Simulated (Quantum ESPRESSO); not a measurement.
# SiC (Moissanite): modes at Γ and the response to a field, part 2 of 3

Which modes does SiC (Moissanite) have at the zone centre?

Quantum ESPRESSO 7.5; DFT LDA, scalar-relativistic, plane waves, PseudoDojo norm-conserving pseudopotentials.

So far. Step 2 (A first look): A gap of 2.2 eV opens on this mesh, so the crystal is taken as an insulator; the start stands at -4.4 GPa. Step 4 (Self-consistent run for the response): The cell stands at 6.7e-4 GPa, close enough for phonons. The relaxed cell has a = 3.054, c = 5.012 Å (conventional setting).

### 5. Linear response at Γ

At q = 0 one unit cell holds all displacements; symmetry groups them into irreducible representations that are solved one by one. The response to a field gives ε∞ and the Born charges, which polar modes need.

The input, ph.in:

```
phonons
 &inputph
    prefix='x',
    outdir='./tmp',
    fildyn='g.dyn',
    tr2_ph=1.0d-18,
    epsil=.true.,
 /
0.000000000000 0.000000000000 0.000000000000
```

Command:

```bash
$ OMP_NUM_THREADS=1 mpirun -n 8 ph.x -nk 8 -in ph.in > ph.out
```

The program printed:

```text
[banners, grids, parts of the stress and lines that vanish by symmetry left out]
[banner, memory and clock lines left out]
Program PHONON v.7.5

     ./tmp/x.save/

     IMPORTANT: XC functional enforced from input :
     Exchange-correlation= PW
                           (   1   4   0   0   0   0   0)
     Any further DFT definition will be discarded
     Please, verify this is what you really want

     G-vector sticks info

     Reading collected, re-writing distributed wavefunctions in ./tmp/

     Number and degeneracy of irreps per q-point
       N         xq(1)         xq(2)         xq(3)   N irreps
       1   0.000000000   0.000000000   0.000000000       8
        1   1   1   1   2   2   2   2

     Calculation of q =    0.0000000   0.0000000   0.0000000

     phonons

     bravais-lattice index     =            0
     lattice parameter (alat)  =       5.7712  a.u.
     unit-cell volume          =     273.2093 (a.u.)^3
     number of atoms/cell      =            4
     number of atomic types    =            2
     kinetic-energy cut-off    =      90.0000  Ry
     charge density cut-off    =     360.0000  Ry
     convergence threshold     =      1.0E-18
     beta                      =       0.7000
     number of iterations used =            4
     Exchange-correlation= PW
                           (   1   4   0   0   0   0   0)

     celldm(1)=    5.77125  celldm(2)=    0.00000  celldm(3)=    0.00000
     celldm(4)=    0.00000  celldm(5)=    0.00000  celldm(6)=    0.00000

     crystal axes: (cart. coord. in units of alat)
               a(1) = (  1.0000  0.0000  0.0000 )
               a(2) = ( -0.5000  0.8660  0.0000 )
               a(3) = (  0.0000  0.0000  1.6412 )

     reciprocal axes: (cart. coord. in units 2 pi/alat)
               b(1) = (  1.0000  0.5774 -0.0000 )
               b(2) = (  0.0000  1.1547  0.0000 )
               b(3) = (  0.0000 -0.0000  0.6093 )

     Atoms inside the unit cell:

     Cartesian axes

     site n.  atom      mass           positions (alat units)
        1  Si     28.0850   tau(    1) = (   -0.00000    0.57735    0.00754  )
        2  Si     28.0850   tau(    2) = (    0.50000    0.28868    0.82813  )
        3  C      12.0110   tau(    3) = (   -0.00000    0.57735    0.62431  )
        4  C      12.0110   tau(    4) = (    0.50000    0.28868    1.44490  )

     Computing dynamical matrix for
                    q = (   0.0000000   0.0000000   0.0000000 )

     13 Sym.Ops. (with q -> -q+G )

     G cutoff =  303.7261  (  31587 G-vectors)     FFT grid: ( 36, 36, 60)
     number of k points=    48
                       cart. coord. in units 2pi/alat
        k(    1) = (   0.0000000   0.0000000   0.0000000), wk =   0.0041152
        k(    2) = (   0.0000000   0.0000000   0.1015530), wk =   0.0082305
        k(    3) = (   0.0000000   0.0000000   0.2031061), wk =   0.0082305
        [... further k-points left out ...]

     PseudoPot. # 1 for Si read from file:
     ./pseudo/Si.upf
     Pseudo is Norm-conserving + core correction, Zval =  4.0
     Using radial grid of 1510 points,  6 beta functions with:
                l(1) =   0
                l(2) =   0
                l(3) =   1
                l(4) =   1
                l(5) =   2
                l(6) =   2

     PseudoPot. # 2 for C  read from file:
     ./pseudo/C.upf
     Pseudo is Norm-conserving + core correction, Zval =  4.0
     Using radial grid of 1234 points,  4 beta functions with:
                l(1) =   0
                l(2) =   0
                l(3) =   1
                l(4) =   1

     Mode symmetry, C_6v (6mm)  point group:

     Electric field:
     Dielectric constant
     Born effective charges as d Force / d E

     Atomic displacements:
     There are    8 irreducible representations

     Representation     1      1 modes -  To be done

     Representation     2      1 modes -  To be done

     Representation     3      1 modes -  To be done

     Representation     4      1 modes -  To be done

     Representation     5      2 modes -  To be done

     Representation     6      2 modes -  To be done

     Representation     7      2 modes -  To be done

     Representation     8      2 modes -  To be done

     Alpha used in Ewald sum =   2.8000

     Electric Fields Calculation

      iter #   1   av.it.:   7.0
      thresh= 1.000E-02 alpha_mix =  0.700 |ddv_scf|^2 =  7.233E-08

      iter #   2   av.it.:  12.3
      thresh= 2.689E-05 alpha_mix =  0.700 |ddv_scf|^2 =  8.473E-10

      iter #   3   av.it.:  12.8
      thresh= 2.911E-06 alpha_mix =  0.700 |ddv_scf|^2 =  9.579E-11

      iter #   4   av.it.:  12.4
      thresh= 9.787E-07 alpha_mix =  0.700 |ddv_scf|^2 =  1.762E-11

      iter #   5   av.it.:  11.9
      thresh= 4.198E-07 alpha_mix =  0.700 |ddv_scf|^2 =  6.820E-14

      iter #   6   av.it.:  11.8
      thresh= 2.611E-08 alpha_mix =  0.700 |ddv_scf|^2 =  1.605E-15

      iter #   7   av.it.:  12.0
      thresh= 4.006E-09 alpha_mix =  0.700 |ddv_scf|^2 =  1.684E-17

      iter #   8   av.it.:  12.3
      thresh= 4.103E-10 alpha_mix =  0.700 |ddv_scf|^2 =  1.029E-19

     End of electric fields calculation

          Dielectric constant in cartesian axis

          (       6.888817206      -0.000000001       0.000000000 )
          (      -0.000000001       6.888817209      -0.000000000 )
          (       0.000000000      -0.000000000       7.192662093 )

          Effective charges (d Force / dE) in cartesian axis without acoustic sum rule applied (asr)

           atom    1  Si    Mean Z*:        2.74882
      Ex  (        2.68172        0.00000       -0.00000 )
      Ey  (        0.00000        2.68172       -0.00000 )
      Ez  (        0.00000       -0.00000        2.88302 )
           atom    2  Si    Mean Z*:        2.74882
      Ex  (        2.68172        0.00000       -0.00000 )
      Ey  (        0.00000        2.68172        0.00000 )
      Ez  (        0.00000        0.00000        2.88302 )
           atom    3  C     Mean Z*:       -2.75674
      Ex  (       -2.69369        0.00000        0.00000 )
      Ey  (        0.00000       -2.69369        0.00000 )
      Ez  (        0.00000        0.00000       -2.88286 )
           atom    4  C     Mean Z*:       -2.75674
      Ex  (       -2.69369        0.00000       -0.00000 )
      Ey  (        0.00000       -2.69369        0.00000 )
      Ez  (        0.00000        0.00000       -2.88286 )

          Effective charges Sum: Mean:       -0.01584
             -0.02392        0.00000        0.00000
              0.00000       -0.02392        0.00000
             -0.00000        0.00000        0.00033

          Effective charges (d Force / dE) in cartesian axis with asr applied:
           atom    1  Si    Mean Z*:        2.75278
      E*x (        2.68770       -0.00000       -0.00000 )
      E*y (       -0.00000        2.68770       -0.00000 )
      E*z (        0.00000       -0.00000        2.88294 )
           atom    2  Si    Mean Z*:        2.75278
      E*x (        2.68770       -0.00000       -0.00000 )
      E*y (       -0.00000        2.68770        0.00000 )
      E*z (        0.00000        0.00000        2.88294 )
           atom    3  C     Mean Z*:       -2.75278
      E*x (       -2.68770        0.00000        0.00000 )
      E*y (        0.00000       -2.68770        0.00000 )
      E*z (        0.00000        0.00000       -2.88294 )
           atom    4  C     Mean Z*:       -2.75278
      E*x (       -2.68770        0.00000       -0.00000 )
      E*y (        0.00000       -2.68770       -0.00000 )
      E*z (        0.00000       -0.00000       -2.88294 )

     Representation #   1 mode #   1

     Self-consistent Calculation

      iter #   1   av.it.:   6.8
      thresh= 1.000E-02 alpha_mix =  0.700 |ddv_scf|^2 =  5.742E-07

      iter #   2   av.it.:  10.9
      thresh= 7.577E-05 alpha_mix =  0.700 |ddv_scf|^2 =  5.785E-09

      iter #   3   av.it.:  11.4
      thresh= 7.606E-06 alpha_mix =  0.700 |ddv_scf|^2 =  1.997E-10

      iter #   4   av.it.:  11.5
      thresh= 1.413E-06 alpha_mix =  0.700 |ddv_scf|^2 =  4.884E-11

      iter #   5   av.it.:  11.2
      thresh= 6.988E-07 alpha_mix =  0.700 |ddv_scf|^2 =  1.887E-13

      iter #   6   av.it.:  11.1
      thresh= 4.343E-08 alpha_mix =  0.700 |ddv_scf|^2 =  2.810E-15

[...]
End of self-consistent calculation

     Convergence has been achieved

     Representation #   2 mode #   2

     Self-consistent Calculation

[...]
End of self-consistent calculation

     Convergence has been achieved

     Representation #   3 mode #   3

     Self-consistent Calculation

[...]
End of self-consistent calculation

     Convergence has been achieved

     Representation #   4 mode #   4

     Self-consistent Calculation

[...]
End of self-consistent calculation

     Convergence has been achieved

     Representation #   5 modes #   5   6

     Self-consistent Calculation

[...]
End of self-consistent calculation

     Convergence has been achieved

     Representation #   6 modes #   7   8

     Self-consistent Calculation

[...]
End of self-consistent calculation

     Convergence has been achieved

     Representation #   7 modes #   9  10

     Self-consistent Calculation

[...]
End of self-consistent calculation

     Convergence has been achieved

     Representation #   8 modes #  11  12

     Self-consistent Calculation

      iter #   1   av.it.:   7.0
      thresh= 1.000E-02 alpha_mix =  0.700 |ddv_scf|^2 =  1.929E-07

      iter #   2   av.it.:  12.5
      thresh= 4.392E-05 alpha_mix =  0.700 |ddv_scf|^2 =  4.065E-09

      iter #   3   av.it.:  12.5
      thresh= 6.376E-06 alpha_mix =  0.700 |ddv_scf|^2 =  3.648E-11

      iter #   4   av.it.:  12.7
      thresh= 6.039E-07 alpha_mix =  0.700 |ddv_scf|^2 =  1.716E-13

      iter #   5   av.it.:  12.4
      thresh= 4.142E-08 alpha_mix =  0.700 |ddv_scf|^2 =  1.941E-15

      iter #   6   av.it.:  12.5
      thresh= 4.406E-09 alpha_mix =  0.700 |ddv_scf|^2 =  1.926E-17

      iter #   7   av.it.:  12.3
      thresh= 4.389E-10 alpha_mix =  0.700 |ddv_scf|^2 =  1.313E-19

     End of self-consistent calculation

     Convergence has been achieved

     Number of q in the star =    1
     List of q in the star:
          1   0.000000000   0.000000000   0.000000000

          Dielectric constant in cartesian axis

          (       6.888817206      -0.000000001       0.000000000 )
          (      -0.000000001       6.888817209      -0.000000000 )
          (       0.000000000      -0.000000000       7.192662093 )

          Effective charges (d Force / dE) in cartesian axis without acoustic sum rule applied (asr)

           atom    1  Si    Mean Z*:        2.74882
      Ex  (        2.68172        0.00000       -0.00000 )
      Ey  (        0.00000        2.68172       -0.00000 )
      Ez  (        0.00000       -0.00000        2.88302 )
           atom    2  Si    Mean Z*:        2.74882
      Ex  (        2.68172        0.00000       -0.00000 )
      Ey  (        0.00000        2.68172        0.00000 )
      Ez  (        0.00000        0.00000        2.88302 )
           atom    3  C     Mean Z*:       -2.75674
      Ex  (       -2.69369        0.00000        0.00000 )
      Ey  (        0.00000       -2.69369        0.00000 )
      Ez  (        0.00000        0.00000       -2.88286 )
           atom    4  C     Mean Z*:       -2.75674
      Ex  (       -2.69369        0.00000       -0.00000 )
      Ey  (        0.00000       -2.69369        0.00000 )
      Ez  (        0.00000        0.00000       -2.88286 )

          Effective charges Sum: Mean:       -0.01584
             -0.02392        0.00000        0.00000
              0.00000       -0.02392        0.00000
             -0.00000        0.00000        0.00033

          Effective charges (d Force / dE) in cartesian axis with asr applied:
           atom    1  Si    Mean Z*:        2.75278
      E*x (        2.68770       -0.00000       -0.00000 )
      E*y (       -0.00000        2.68770       -0.00000 )
      E*z (        0.00000       -0.00000        2.88294 )
           atom    2  Si    Mean Z*:        2.75278
      E*x (        2.68770       -0.00000       -0.00000 )
      E*y (       -0.00000        2.68770        0.00000 )
      E*z (        0.00000        0.00000        2.88294 )
           atom    3  C     Mean Z*:       -2.75278
      E*x (       -2.68770        0.00000        0.00000 )
      E*y (        0.00000       -2.68770        0.00000 )
      E*z (        0.00000        0.00000       -2.88294 )
           atom    4  C     Mean Z*:       -2.75278
      E*x (       -2.68770        0.00000       -0.00000 )
      E*y (        0.00000       -2.68770       -0.00000 )
      E*z (        0.00000       -0.00000       -2.88294 )

     Diagonalizing the dynamical matrix

     q = (    0.000000000   0.000000000   0.000000000 )

 **************************************************************************
     freq (    1) =      -0.015701 [THz] =      -0.523740 [cm-1]
     freq (    2) =      -0.014288 [THz] =      -0.476585 [cm-1]
     freq (    3) =      -0.014288 [THz] =      -0.476585 [cm-1]
     freq (    4) =       7.764096 [THz] =     258.982380 [cm-1]
     freq (    5) =       7.764096 [THz] =     258.982380 [cm-1]
     freq (    6) =      17.958444 [THz] =     599.029200 [cm-1]
     freq (    7) =      23.034538 [THz] =     768.349491 [cm-1]
     freq (    8) =      23.034538 [THz] =     768.349491 [cm-1]
     freq (    9) =      23.129789 [THz] =     771.526703 [cm-1]
     freq (   10) =      24.030303 [THz] =     801.564613 [cm-1]
     freq (   11) =      24.030303 [THz] =     801.564613 [cm-1]
     freq (   12) =      25.278759 [THz] =     843.208639 [cm-1]
 **************************************************************************

     Mode symmetry, C_6v (6mm)  point group:

     freq (   1-   1) =         -0.5  [cm-1]   --> A_1             I+R
     freq (   2-   3) =         -0.5  [cm-1]   --> E_1             I+R
     freq (   4-   5) =        259.0  [cm-1]   --> E_2             R
     freq (   6-   6) =        599.0  [cm-1]   --> B_1
     freq (   7-   8) =        768.3  [cm-1]   --> E_2             R
     freq (   9-   9) =        771.5  [cm-1]   --> A_1             I+R
     freq (  10-  11) =        801.6  [cm-1]   --> E_1             I+R
     freq (  12-  12) =        843.2  [cm-1]   --> B_1
```

Run time: 2.3 min. Hardware: 8 MPI ranks of Arm Neoverse V1, shared host; 18 min of CPU time.

This step gave:

```
miss of the charge sum rule                                       : 0.02394 e
largest acoustic frequency at the zone centre before the sum rule : -0.52 cm⁻¹
highest optical zone-centre mode (no LO-TO term)                  : 843.2 cm⁻¹
lowest optical zone-centre mode                                   : 259.0 cm⁻¹
mean high-frequency dielectric constant                           : 6.990
largest Born charge in size (third of the trace)                  : 2.757 e
```

Born charge (rows field, columns displacement), before the sum rule (e), principal values of the symmetric part by kind of site:

```tsv
atom	atoms with these values	low	middle	high	mean
Si1	2	2.68	2.68	2.88	2.75
C3	2	-2.88	-2.69	-2.69	-2.76
```

In full for Si1:

```
2.68 0.00 0.00
0.00 2.68 0.00
0.00 0.00 2.88
```

High-frequency dielectric tensor:

```
6.89 0.00 0.00
0.00 6.89 0.00
0.00 0.00 7.19
```

The acoustic modes at Γ come out as far as 0.5 cm⁻¹ from zero, where they should vanish, a small numerical error; the Born charges miss their sum rule by 0.024 e, which is fair.

### 6. Modes with the sum rule

A rigid shift of the crystal must cost nothing, but grids and finite bases break this; the acoustic sum rule is imposed before the matrix is diagonalised again. With Born charges the intensities follow, and the static dielectric tensor.

The input, dynmat.in:

```
 &input
    fildyn='g.dyn',
    asr='crystal',
    fileig='dynmat.eig',
    lperm=.true.,
 /
```

Command:

```bash
$ dynmat.x -in dynmat.in > dynmat.out
```

The program printed:

```text
[banner, memory and clock lines left out]
Program DYNMAT v.7.5

     Reading Dynamical Matrix from file g.dyn
     ...Force constants read
     ...epsilon and Z* read
     Acoustic Sum Rule: || Z*(ASR) - Z*(orig)|| =    1.691681E-02
     Acoustic Sum Rule: ||dyn(ASR) - dyn(orig)||=    6.791171E-07
     A direction for q was not specified:TO-LO splitting will be absent

     Polarizability (A^3 units)
     multiply by 0.333700 for Clausius-Mossotti correction
        18.972177   -0.000000    0.000000
        -0.000000   18.972177   -0.000000
         0.000000   -0.000000   19.951083

     IR activities are in (D/A)^2/amu units

# mode   [cm-1]    [THz]      IR
    1     -0.00   -0.0000    0.0000
    2     -0.00   -0.0000    0.0000
    3      0.00    0.0000    0.0000
    4    258.98    7.7641    0.0000
    5    258.98    7.7641    0.0000
    6    599.03   17.9584    0.0000
    7    768.35   23.0345    0.0000
    8    768.35   23.0345    0.0000
    9    771.53   23.1298   45.5845
   10    801.56   24.0303   39.6195
   11    801.56   24.0303   39.6195
   12    843.21   25.2788    0.0000

Electronic dielectric permittivity tensor (relative, adimensional)
         6.888817   -0.000000    0.000000
        -0.000000    6.888817   -0.000000
         0.000000   -0.000000    7.192662

 ... with zone-center polar mode contributions
        10.137343   -0.000000    0.000000
        -0.000000   10.137343    0.000000
         0.000000    0.000000   11.226974

[end of the log left out, with the tail of the file of modes that dynmat.x writes under the same name]
```

Elapsed: 0.46 s, on 1 thread.

This step gave:

- mean static dielectric constant: 10.50

Unit eigenvectors of the mass-weighted matrix after the sum rule; no LO-TO term. The modes at Γ (shares of kinetic energy by element, %):

```tsv
mode	frequency (cm⁻¹)	symmetry	Si %	C %
1	0.0	acoustic	70	30
2	0.0	acoustic	70	30
3	0.0	acoustic	70	30
4	259.0	E2	74	26
5	259.0	E2	74	26
6	599.0	B1	100	0
7	768.4	E2	26	74
8	768.4	E2	26	74
9	771.5	A1	30	70
10	801.6	E1	30	70
11	801.6	E1	30	70
12	843.2	B1	0	100
```

Displacements in mode 5 (259.0 cm⁻¹), the largest set to 1:
```
Si1  1.00  0.00  0.00
Si2 -1.00  0.00  0.00
C3  -0.91  0.00  0.00
C4   0.91  0.00  0.00
```

Displacements in mode 11 (801.6 cm⁻¹), the largest set to 1:
```
Si1  0.09 -0.43  0.00
Si2  0.09 -0.43  0.00
C3  -0.21  1.00  0.00
C4  -0.21  1.00  0.00
```

Degenerate modes summed, no LO-TO term. Infrared lines, with heights relative to the strongest:

```tsv
position (cm⁻¹)	lines merged	label	IR intensity, relative
259	2	E2	0.0
599	1	B1	0.0
768	2	E2	0.0
772	1	A1	58
802	2	E1	100
843	1	B1	0.0
```

Static dielectric tensor (ions relaxed, fixed cell):

```
10.14  0.00  0.00
 0.00 10.14  0.00
 0.00  0.00 11.23
```

The rule moves no optical mode by more than 0.1 cm⁻¹.

(Part 2 of 3 ends here.)

[Host names and launcher messages were left out of these logs when they were recorded.]

[Logs are printed without paths, hosts, clocks, repeated set-up lines and the standing remarks that a program may print on its own settings, such as how far it seeks lower states.]

[Hosts, paths, dates, database ids (printed as entryN), source tags and the programs' standing remarks are cut or masked in the printed files.]
